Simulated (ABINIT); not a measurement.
# A GW run on BaTiO3 (P4mm) in ABINIT, with inputs changed

Aim: change inputs of a GW run on BaTiO3 (P4mm) and see what moves.

Program: ABINIT 10.8.3. Level of theory: LDA and many-body steps on it, plane waves. Results are calculated unless marked as measured.

The database entry behind the starting cell differs from later determinations by our own check (c/a about 0.6 % short), so it need not match the best structure at ambient conditions.

## 1. The structure

Symmetry: P4mm, No. 99, tetragonal system. Conventional cell: a = 4.000 Å, b = 4.000 Å, c = 4.018 Å, α = 90.00°, β = 90.00°, γ = 90.00°. Nearest to Ba lie 12 O at 2.79 to 2.88 Å. Ti has 6 O at 1.89 to 2.13 Å nearest. Nearest to O lie 2 Ti at 1.89 to 2.13 Å and 4 Ba at 2.83 Å. Nearest to O lie 2 Ti at 2.00 Å and 4 Ba at 2.79 to 2.88 Å. Farther neighbours and most contacts between anions are not listed.

The cell and positions come from the Crystallography Open Database and are kept as given unless a step says otherwise. Spin-orbit coupling is left out unless a step names it.

## 2. Screening, 4×4×4 mesh, 81 bands, screening to 108.8 eV

This step: ABINIT 10.8.3; RPA screening on LDA, plane waves, norm-conserving pseudopotentials.

The RPA dielectric matrix is built and inverted for each q.

run.abi reads:

```
acell 3*1.0 Angstrom
rprim 
  3.999800000000 0.000000000000 0.000000000000
  0.000000000000 3.999800000000 0.000000000000
  0.000000000000 0.000000000000 4.018000000000
ntypat 3
znucl 56 22 8
natom 5
typat 1 2 3 3 3
xred 
  0.000000000000 0.000000000000 0.000000000000
  0.500000000000 0.500000000000 0.490000000000
  0.500000000000 0.500000000000 0.019000000000
  0.500000000000 0.000000000000 0.517000000000
  0.000000000000 0.500000000000 0.517000000000
pp_dirpath "pseudos"
pseudos "Ba.upf, Ti.upf, O.upf"
ecut 38
ngkpt 4 4 4
nshiftk 1
shiftk 0 0 0
kptopt 1
chksymbreak 0
istwfk *1
occopt 1
irdwfk 1
optdriver 3
nband 81
ecuteps 4
inclvkb 2
awtr 1
symchi 1
indata_prefix "in"
outdata_prefix "out"
tmpdata_prefix "tmp"
```

Run with:

```sh
OMP_NUM_THREADS=1 mpirun -n 8 abinit run.abi > log
```

The program printed:

```text
.Version 10.8.3 of ABINIT. v10.8.2 released Aug 2026.

 Symmetries : space group P4 m m (# 99); Bravais tP (primitive tetrag.)
[... echo of the input left out ...]
== DATASET  1 ==================================================================
-   mpi_nproc: 8, omp_nthreads: 1 (-1 if OMP is not activated)

--- !DatasetInfo
iteration_state: {dtset: 1, }
dimensions: {natom: 5, nkpt: 18, mband: 81, nsppol: 1, nspinor: 1, nspden: 1, mpw: 4929, }
cutoff_energies: {ecut:  38.0, pawecutdg:  -1.0, }
electrons: {nelect:   4.00000000E+01, charge:   0.00000000E+00, occopt:   1.00000000E+00, tsmear:   1.00000000E-02, }

 SCREENING: Calculation of the susceptibility and dielectric matrices

 Based on a program developped by R.W. Godby, V. Olevano, G. Onida, and L. Reining.
 Incorporated in ABINIT by V. Olevano, G.-M. Rignanese, and M. Torrent.
.Using double precision arithmetic ; gwpc =  8

[... cell and pseudopotentials left out ...]
--------------------------------------------------------------------------------

 ==== K-mesh for the wavefunctions ====
 Number of points in the irreducible wedge :    18
[... list of points left out ...]
 Together with  8 symmetry operations and time-reversal symmetry
 yields    64 points in the full Brillouin Zone.

 ==== Q-mesh for the screening function ====
 Number of points in the irreducible wedge :    18
[... list of points left out ...]
 Together with  8 symmetry operations and time-reversal symmetry
 yields    64 points in the full Brillouin Zone.

 setmesh: FFT mesh size selected  =    27x   27x   27
          total number of points  =        19683

 vcoul_init : cutoff-mode = AUXILIARY_FUNCTION
 q-points for optical limit:   1
     1)      0.000010    0.000020    0.000030

- screening: taking advantage of time-reversal symmetry
- Maximum band index for partially occupied states nbvw = 20
- Remaining bands to be divided among processors   nbcw = 61
- Number of bands treated by each node ~7

 Number of electrons calculated from density =   40.0000; Expected =   40.0000
 average of density, n =  0.092210
 r_s =    1.3731
 omega_plasma =   29.2917 [eV]

 calculating chi0 at frequencies [eV] :
  1    0.000000E+00    0.000000E+00
  2    0.000000E+00    2.929166E+01

--------------------------------------------------------------------------------
  q-point number  1        q = ( 0.000000, 0.000000, 0.000000) [r.l.u.]
--------------------------------------------------------------------------------
[... chi0 elements left out ...]
 For q-point:  0.000010 0.000020 0.000030
  dielectric constant =   6.3668
  dielectric constant without local fields =   6.9162

  Average fulfillment of the sum rule on Im[epsilon] for q-point    1 :     52.43  [%]
[... wings left out ...]
  q-point number  2        q = ( 0.250000, 0.000000, 0.000000) [r.l.u.]
--------------------------------------------------------------------------------
[... chi0 elements left out ...]
  Average fulfillment of the sum rule on Im[epsilon] for q-point    2 :     68.20  [%]

 [... 16 further q-points ...]
```

Run time: 39 s. Hardware: 8 MPI ranks of Arm Neoverse V2, shared host; peak memory 2.2 GiB; 5.2 min of CPU time.

This step gave:

| Item | Value |
| --- | --- |
| ε∞ with local fields, on this mesh, along the program's q direction | 6.367 |
| the same without local fields | 6.916 |
| plasma frequency | 29.29 eV |
| plane waves in the screening matrix | 171 |

Local fields lower ε∞ by 8 %. On a Γ-centred mesh this coarse the value itself is usually too large, while a short band sum pulls it down.

## 3. Base

The self-energy is evaluated for the states that the input lists, and the levels follow from it, in one-shot runs by the linearised quasiparticle equation.

This step: G0W0 on LDA, plane waves, norm-conserving pseudopotentials.

run.abi: that of step 2 with these lines changed.

```diff
@@ -26,8 +26,17 @@
 irdwfk 1
-optdriver 3
+optdriver 4
 nband 81
+gwcalctyp 0
+ecutsigx 38
+symsigma 1
+nkptgw 2
+kptgw 
+  0.5000000000 0.5000000000 0.5000000000
+  0.0000000000 0.0000000000 0.0000000000
+bdgw 
+  18 23
+  19 23
 ecuteps 4
-inclvkb 2
-awtr 1
-symchi 1
+irdscr 1
+ppmodel 1
 indata_prefix "in"
```

The program printed:

```text
.Version 10.8.3 of ABINIT. v10.8.2 released Aug 2026.

 Symmetries : space group P4 m m (# 99); Bravais tP (primitive tetrag.)
[... echo of the input left out ...]
== DATASET  1 ==================================================================
-   mpi_nproc: 8, omp_nthreads: 1 (-1 if OMP is not activated)

--- !DatasetInfo
iteration_state: {dtset: 1, }
dimensions: {natom: 5, nkpt: 18, mband: 81, nsppol: 1, nspinor: 1, nspden: 1, mpw: 4929, }
cutoff_energies: {ecut:  38.0, pawecutdg:  -1.0, }
electrons: {nelect:   4.00000000E+01, charge:   0.00000000E+00, occopt:   1.00000000E+00, tsmear:   1.00000000E-02, }

 SIGMA: Calculation of the GW corrections

 Based on a program developped by R.W. Godby, V. Olevano, G. Onida, and L. Reining.
 Incorporated in ABINIT by V. Olevano, G.-M. Rignanese, and M. Torrent.
.Using double precision arithmetic ; gwpc =  8

[... cell and pseudopotentials left out ...]
--------------------------------------------------------------------------------

 ==== K-mesh for the wavefunctions ====
 Number of points in the irreducible wedge :    18
[... list of points left out ...]
 Together with  8 symmetry operations and time-reversal symmetry
 yields    64 points in the full Brillouin Zone.

 ==== Q-mesh for screening function ====
 Number of points in the irreducible wedge :    18
[... list of points left out ...]
 Together with  8 symmetry operations and time-reversal symmetry
 yields    64 points in the full Brillouin Zone.

 vcoul_init : cutoff-mode = AUXILIARY_FUNCTION
 q-points for optical limit:   1
     1)      0.000010    0.000020    0.000030
 setmesh: FFT mesh size selected  =    45x   45x   45
          total number of points  =        91125

 Number of electrons calculated from density =   40.0000; Expected =   40.0000
 average of density, n =  0.092210
 r_s =    1.3731
 omega_plasma =   29.2917 [eV]

 === KS Band Gaps ===
  >>>> For spin  1
   Minimum direct gap =   2.0230 [eV], located at k-point      :   0.0000  0.0000  0.0000
   Fundamental gap    =   1.7422 [eV], Top of valence bands at :   0.5000  0.5000  0.5000
                                       Bottom of conduction at :   0.0000  0.0000  0.0000
 SIGMA fundamental parameters:
 PLASMON POLE MODEL  1
 number of plane-waves for SigmaX                 4929
 number of plane-waves for SigmaC and W            171
 number of plane-waves for wavefunctions          4929
 number of bands                                    81
 number of independent spin polarizations            1
 number of spinorial components                      1
 number of k-points in IBZ                          18
 number of q-points in IBZ                          18
 number of symmetry operations                       8
 number of k-points in BZ                           64
 number of q-points in BZ                           64
 number of frequencies for dSigma/dE                 9
 frequency step for dSigma/dE [eV]                0.25
 number of omega for Sigma on real axis              0
 max omega for Sigma on real axis  [eV]           0.00
 zcut for avoiding poles [eV]                     0.10

 EPSILON^-1 parameters (SCR file):
 dimension of the eps^-1 matrix on file            171
 dimension of the eps^-1 matrix used               171
 number of plane-waves for wavefunctions          4929
 number of bands                                    81
 number of q-points in IBZ                          18
 number of frequencies                               2
 number of real frequencies                          1
 number of imag frequencies                          1

 matrix elements of self-energy operator (all in [eV])

 Perturbative Calculation

--- !SelfEnergy_ee
iteration_state: {dtset: 1, }
kpoint     : [   0.500,    0.500,    0.500, ]
spin       : 1
KS_gap     :    4.199
QP_gap     :    6.071
Delta_QP_KS:    1.872
data: !SigmaeeData |
     Band     E0 <VxcDFT>   SigX SigC(E0)      Z dSigC/dE  Sig(E)    E-E0       E
       18   6.194 -19.723 -24.888   5.222   0.764  -0.309 -19.679   0.043   6.237
       19   6.194 -19.723 -24.888   5.222   0.764  -0.309 -19.679   0.043   6.237
       20   6.277 -19.742 -24.920   5.255   0.763  -0.310 -19.683   0.058   6.336
       21  10.477 -21.652 -13.147  -5.923   0.748  -0.337 -19.721   1.930  12.407
       22  10.477 -21.651 -13.147  -5.923   0.748  -0.337 -19.721   1.930  12.407
       23  10.477 -21.651 -13.147  -5.923   0.748  -0.337 -19.721   1.930  12.407

--- !SelfEnergy_ee
iteration_state: {dtset: 1, }
kpoint     : [   0.000,    0.000,    0.000, ]
spin       : 1
KS_gap     :    2.023
QP_gap     :    3.726
Delta_QP_KS:    1.703
data: !SigmaeeData |
     Band     E0 <VxcDFT>   SigX SigC(E0)      Z dSigC/dE  Sig(E)    E-E0       E
       19   5.996 -19.835 -24.485   4.730   0.769  -0.301 -19.774   0.061   6.058
       20   5.996 -19.835 -24.485   4.730   0.769  -0.301 -19.774   0.061   6.058
       21   8.019 -18.773 -11.360  -5.153   0.781  -0.281 -17.009   1.764   9.784
       22   8.239 -18.944 -11.874  -4.832   0.780  -0.282 -17.199   1.745   9.984
       23   8.239 -18.944 -11.874  -4.832   0.780  -0.282 -17.199   1.745   9.984

== END DATASET(S) ==============================================================
================================================================================

 -outvars: echo values of variables after computation  --------
           etotal      0.0000000000E+00
            nband          81
             nkpt          18
          spgroup          99
 [... the other variables as echoed above ...]

 Calculation completed.
```

Run time: 6.2 s. Hardware: 8 MPI ranks; peak memory 1.7 GiB.

This step gave:

* G0W0 gap on the points computed: 3.448 eV
* starting gap on the mesh: 1.742 eV
* k of the valence top: 0.5, 0.5, 0.5
* k of the conduction bottom: 0, 0, 0
* Z at the valence top: 0.763
* Z at the conduction bottom: 0.781
* least direct G0W0 gap on the computed points: 3.726 eV

The gap on the mesh goes from 1.74 eV to 3.45 eV, a correction of +1.71 eV.

## 4. Scissors in G

run.abi: that of step 3 with these lines changed.

```diff
@@ -41,2 +41,3 @@
 ppmodel 1
+mbpt_sciss 0.5 eV
 indata_prefix "in"
```

The program printed:

```text
.Version 10.8.3 of ABINIT. v10.8.2 released Aug 2026.

 Symmetries : space group P4 m m (# 99); Bravais tP (primitive tetrag.)
[... echo of the input left out ...]
== DATASET  1 ==================================================================
-   mpi_nproc: 8, omp_nthreads: 1 (-1 if OMP is not activated)

--- !DatasetInfo
iteration_state: {dtset: 1, }
dimensions: {natom: 5, nkpt: 18, mband: 81, nsppol: 1, nspinor: 1, nspden: 1, mpw: 4929, }
cutoff_energies: {ecut:  38.0, pawecutdg:  -1.0, }
electrons: {nelect:   4.00000000E+01, charge:   0.00000000E+00, occopt:   1.00000000E+00, tsmear:   1.00000000E-02, }

 SIGMA: Calculation of the GW corrections

 Based on a program developped by R.W. Godby, V. Olevano, G. Onida, and L. Reining.
 Incorporated in ABINIT by V. Olevano, G.-M. Rignanese, and M. Torrent.
.Using double precision arithmetic ; gwpc =  8

[... cell and pseudopotentials left out ...]
--------------------------------------------------------------------------------

 ==== K-mesh for the wavefunctions ====
 Number of points in the irreducible wedge :    18
[... list of points left out ...]
 Together with  8 symmetry operations and time-reversal symmetry
 yields    64 points in the full Brillouin Zone.

 ==== Q-mesh for screening function ====
 Number of points in the irreducible wedge :    18
[... list of points left out ...]
 Together with  8 symmetry operations and time-reversal symmetry
 yields    64 points in the full Brillouin Zone.

 vcoul_init : cutoff-mode = AUXILIARY_FUNCTION
 q-points for optical limit:   1
     1)      0.000010    0.000020    0.000030
 setmesh: FFT mesh size selected  =    45x   45x   45
          total number of points  =        91125

 Number of electrons calculated from density =   40.0000; Expected =   40.0000
[...]
max omega for Sigma on real axis  [eV]           0.00
 zcut for avoiding poles [eV]                     0.10
 scissor energy [eV]                              0.50

 EPSILON^-1 parameters (SCR file):
 dimension of the eps^-1 matrix on file            171
 dimension of the eps^-1 matrix used               171
 number of plane-waves for wavefunctions          4929
 number of bands                                    81
 number of q-points in IBZ                          18
 number of frequencies                               2
 number of real frequencies                          1
 number of imag frequencies                          1

 matrix elements of self-energy operator (all in [eV])

 Perturbative Calculation

--- !SelfEnergy_ee
iteration_state: {dtset: 1, }
kpoint     : [   0.500,    0.500,    0.500, ]
spin       : 1
KS_gap     :    4.199
QP_gap     :    6.167
Delta_QP_KS:    1.968
data: !SigmaeeData |
     Band     E0 <VxcDFT>   SigX SigC(E0)      Z dSigC/dE  Sig(E)    E-E0       E
       18   6.194 -19.723 -24.888   5.244   0.764  -0.308 -19.662   0.060   6.255
       19   6.194 -19.723 -24.888   5.244   0.764  -0.308 -19.662   0.060   6.255
       20   6.277 -19.742 -24.920   5.277   0.764  -0.309 -19.666   0.075   6.353
[...]
--- !SelfEnergy_ee
iteration_state: {dtset: 1, }
kpoint     : [   0.000,    0.000,    0.000, ]
spin       : 1
KS_gap     :    2.023
QP_gap     :    3.803
Delta_QP_KS:    1.780
data: !SigmaeeData |
     Band     E0 <VxcDFT>   SigX SigC(E0)      Z dSigC/dE  Sig(E)    E-E0       E
[...]
22   8.239 -18.944 -11.874  -4.853   0.781  -0.281 -17.104   1.840  10.079
       23   8.239 -18.944 -11.874  -4.853   0.781  -0.281 -17.104   1.840  10.079

== END DATASET(S) ==============================================================
================================================================================

 -outvars: echo values of variables after computation  --------
           etotal      0.0000000000E+00
            nband          81
             nkpt          18
          spgroup          99
 [... the other variables as echoed above ...]

 Calculation completed.
```

Elapsed: 6.2 s, on 8 MPI ranks; peak memory 1.7 GiB.

This step gave:

```
G0W0 gap on the points computed              : 3.527 eV
starting gap on the mesh                     : 1.742 eV
k of the valence top                         : 0.5, 0.5, 0.5
k of the conduction bottom                   : 0, 0, 0
Z at the valence top                         : 0.764
Z at the conduction bottom                   : 0.781
least direct G0W0 gap on the computed points : 3.803 eV
```

## 5. Fewer bands in the self-energy

run.abi: that of step 4 with these lines changed.

```diff
@@ -27,3 +27,3 @@
 optdriver 4
-nband 81
+nband 30
 gwcalctyp 0
@@ -41,3 +41,2 @@
 ppmodel 1
-mbpt_sciss 0.5 eV
 indata_prefix "in"
```

The program printed:

```text
.Version 10.8.3 of ABINIT. v10.8.2 released Aug 2026.

 Symmetries : space group P4 m m (# 99); Bravais tP (primitive tetrag.)
[... echo of the input left out ...]
== DATASET  1 ==================================================================
-   mpi_nproc: 8, omp_nthreads: 1 (-1 if OMP is not activated)

--- !DatasetInfo
iteration_state: {dtset: 1, }
dimensions: {natom: 5, nkpt: 18, mband: 30, nsppol: 1, nspinor: 1, nspden: 1, mpw: 4929, }
cutoff_energies: {ecut:  38.0, pawecutdg:  -1.0, }
electrons: {nelect:   4.00000000E+01, charge:   0.00000000E+00, occopt:   1.00000000E+00, tsmear:   1.00000000E-02, }

 SIGMA: Calculation of the GW corrections

 Based on a program developped by R.W. Godby, V. Olevano, G. Onida, and L. Reining.
 Incorporated in ABINIT by V. Olevano, G.-M. Rignanese, and M. Torrent.
.Using double precision arithmetic ; gwpc =  8

[... cell and pseudopotentials left out ...]
--------------------------------------------------------------------------------

 ==== K-mesh for the wavefunctions ====
 Number of points in the irreducible wedge :    18
[... list of points left out ...]
 Together with  8 symmetry operations and time-reversal symmetry
 yields    64 points in the full Brillouin Zone.

 ==== Q-mesh for screening function ====
 Number of points in the irreducible wedge :    18
[... list of points left out ...]
 Together with  8 symmetry operations and time-reversal symmetry
 yields    64 points in the full Brillouin Zone.

 vcoul_init : cutoff-mode = AUXILIARY_FUNCTION
 q-points for optical limit:   1
     1)      0.000010    0.000020    0.000030
 setmesh: FFT mesh size selected  =    45x   45x   45
          total number of points  =        91125

 Number of electrons calculated from density =   40.0000; Expected =   40.0000
[...]
number of omega for Sigma on real axis              0
 max omega for Sigma on real axis  [eV]           0.00
 zcut for avoiding poles [eV]                     0.10

 EPSILON^-1 parameters (SCR file):
 dimension of the eps^-1 matrix on file            171
 dimension of the eps^-1 matrix used               171
 number of plane-waves for wavefunctions          4929
 number of bands                                    81
 number of q-points in IBZ                          18
 number of frequencies                               2
 number of real frequencies                          1
 number of imag frequencies                          1

 matrix elements of self-energy operator (all in [eV])

 Perturbative Calculation

--- !SelfEnergy_ee
iteration_state: {dtset: 1, }
kpoint     : [   0.500,    0.500,    0.500, ]
spin       : 1
KS_gap     :    4.199
QP_gap     :    6.027
Delta_QP_KS:    1.828
data: !SigmaeeData |
     Band     E0 <VxcDFT>   SigX SigC(E0)      Z dSigC/dE  Sig(E)    E-E0       E
       18   6.194 -19.723 -24.888   6.234   0.775  -0.290 -18.894   0.829   7.023
       19   6.194 -19.723 -24.888   6.234   0.775  -0.290 -18.894   0.829   7.023
       20   6.277 -19.742 -24.920   6.274   0.775  -0.291 -18.893   0.848   7.126
[...]
--- !SelfEnergy_ee
iteration_state: {dtset: 1, }
kpoint     : [   0.000,    0.000,    0.000, ]
spin       : 1
KS_gap     :    2.023
QP_gap     :    3.599
Delta_QP_KS:    1.576
data: !SigmaeeData |
     Band     E0 <VxcDFT>   SigX SigC(E0)      Z dSigC/dE  Sig(E)    E-E0       E
[...]
22   8.239 -18.944 -11.874  -3.949   0.790  -0.265 -16.477   2.466  10.705
       23   8.239 -18.944 -11.874  -3.949   0.790  -0.265 -16.477   2.466  10.705

== END DATASET(S) ==============================================================
================================================================================

 -outvars: echo values of variables after computation  --------
           etotal      0.0000000000E+00
            nband          30
             nkpt          18
          spgroup          99
 [... the other variables as echoed above ...]

 Calculation completed.
```

Elapsed: 4.4 s, on 8 MPI ranks; peak memory 1.4 GiB; 35 s of CPU time.

Numbers from this step:

| Quantity | Value |
| --- | --- |
| G0W0 gap on the points computed | 3.348 eV |
| starting gap on the mesh | 1.742 eV |
| k of the valence top | 0.5, 0.5, 0.5 |
| k of the conduction bottom | 0, 0, 0 |
| Z at the valence top | 0.775 |
| Z at the conduction bottom | 0.791 |
| least direct G0W0 gap on the computed points | 3.599 eV |

[end of part 1 of 2]

[Paths, hosts, dates, memory and timing lines, banners, echoed tables and standing remarks are left out of the program output.]

[Logs are printed without paths, hosts, clocks, repeated set-up lines and the standing remarks that a program may print on its own settings, such as how far it seeks lower states.]

[Runs of the session that timed out or met a known fault of the program may be left out.]

[Hosts, paths, dates, database ids (printed as entryN), source tags and the programs' standing remarks are cut or masked in the printed files.]

[G0W0 gaps are taken among the corrected bands and points alone; a level outside them can change the order at an edge.]

[Where the unnamed code stands beside ABINIT at settings called matched, ABINIT's density can come from a denser mesh and the files from another edition; pairs whose starting gaps differed by over 0.03 eV were left out, so agreement reads better than it is.]
